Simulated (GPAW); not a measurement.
Records of electronic-structure calculations.

```cif
data_lih
_symmetry_space_group_name_H-M 'Fm-3m'
_symmetry_Int_Tables_number 225
_cell_length_a 4.0735
_cell_length_b 4.0735
_cell_length_c 4.0735
_cell_angle_alpha 90.000
_cell_angle_beta 90.000
_cell_angle_gamma 90.000
_cell_volume 67.59
loop_
_atom_site_label
_atom_site_type_symbol
_atom_site_symmetry_multiplicity
_atom_site_Wyckoff_symbol
_atom_site_fract_x
_atom_site_fract_y
_atom_site_fract_z
_atom_site_occupancy
Li1 Li 4 a 0.00000 0.00000 0.00000 1
H1 H 4 b 0.50000 0.00000 0.00000 1
_calc_subject 'Dielectric function and optical constants of LiH'
_calc_method 'DFT, PBE, plane-wave PAW (GPAW data sets), scalar-relativistic, RPA, optical limit'
_calc_program 'GPAW 26.7.0'
_calc_settings 'response mesh 15×15×15, line width 0.15 eV, local field cutoff 50 eV, cutoff 500 eV, RPA kernel'
_calc_cost '1 run, 4.2 s in all on 1 thread of Arm Neoverse N1, shared host (the runs of this entry)'
_calc_notes 'The database entry behind the starting cell differs from later determinations by our own check (the deuteride, about 0.2 % short). Excitons and phonon-assisted transitions are missing; PBE gaps are as a rule too small, which pulls the onset down and ε∞ up. Distinct maxima of Im ε, read by a parabola through the highest points, lie at 5.20 eV (4.3), 6.42 eV (4.9), 7.20 eV (5.6) and 8.07 eV (4.5).'
_calc_electronic_dielectric_constant_eps_infinity_mean_over_x_y_and_z_by_symmetry_where_fewer_were_run_rpa '3.88'
_calc_main_peak_of_im_epsilon_first_axis '7.20 eV'
```

[Machine, clock and banner lines and Python warnings are left out of the logs.]

[Logs are printed without paths, hosts, clocks, repeated set-up lines and the standing remarks that a program may print on its own settings, such as how far it seeks lower states.]

[Hosts, paths, dates, database ids (printed as entryN), source tags and the programs' standing remarks are cut or masked in the printed files.]
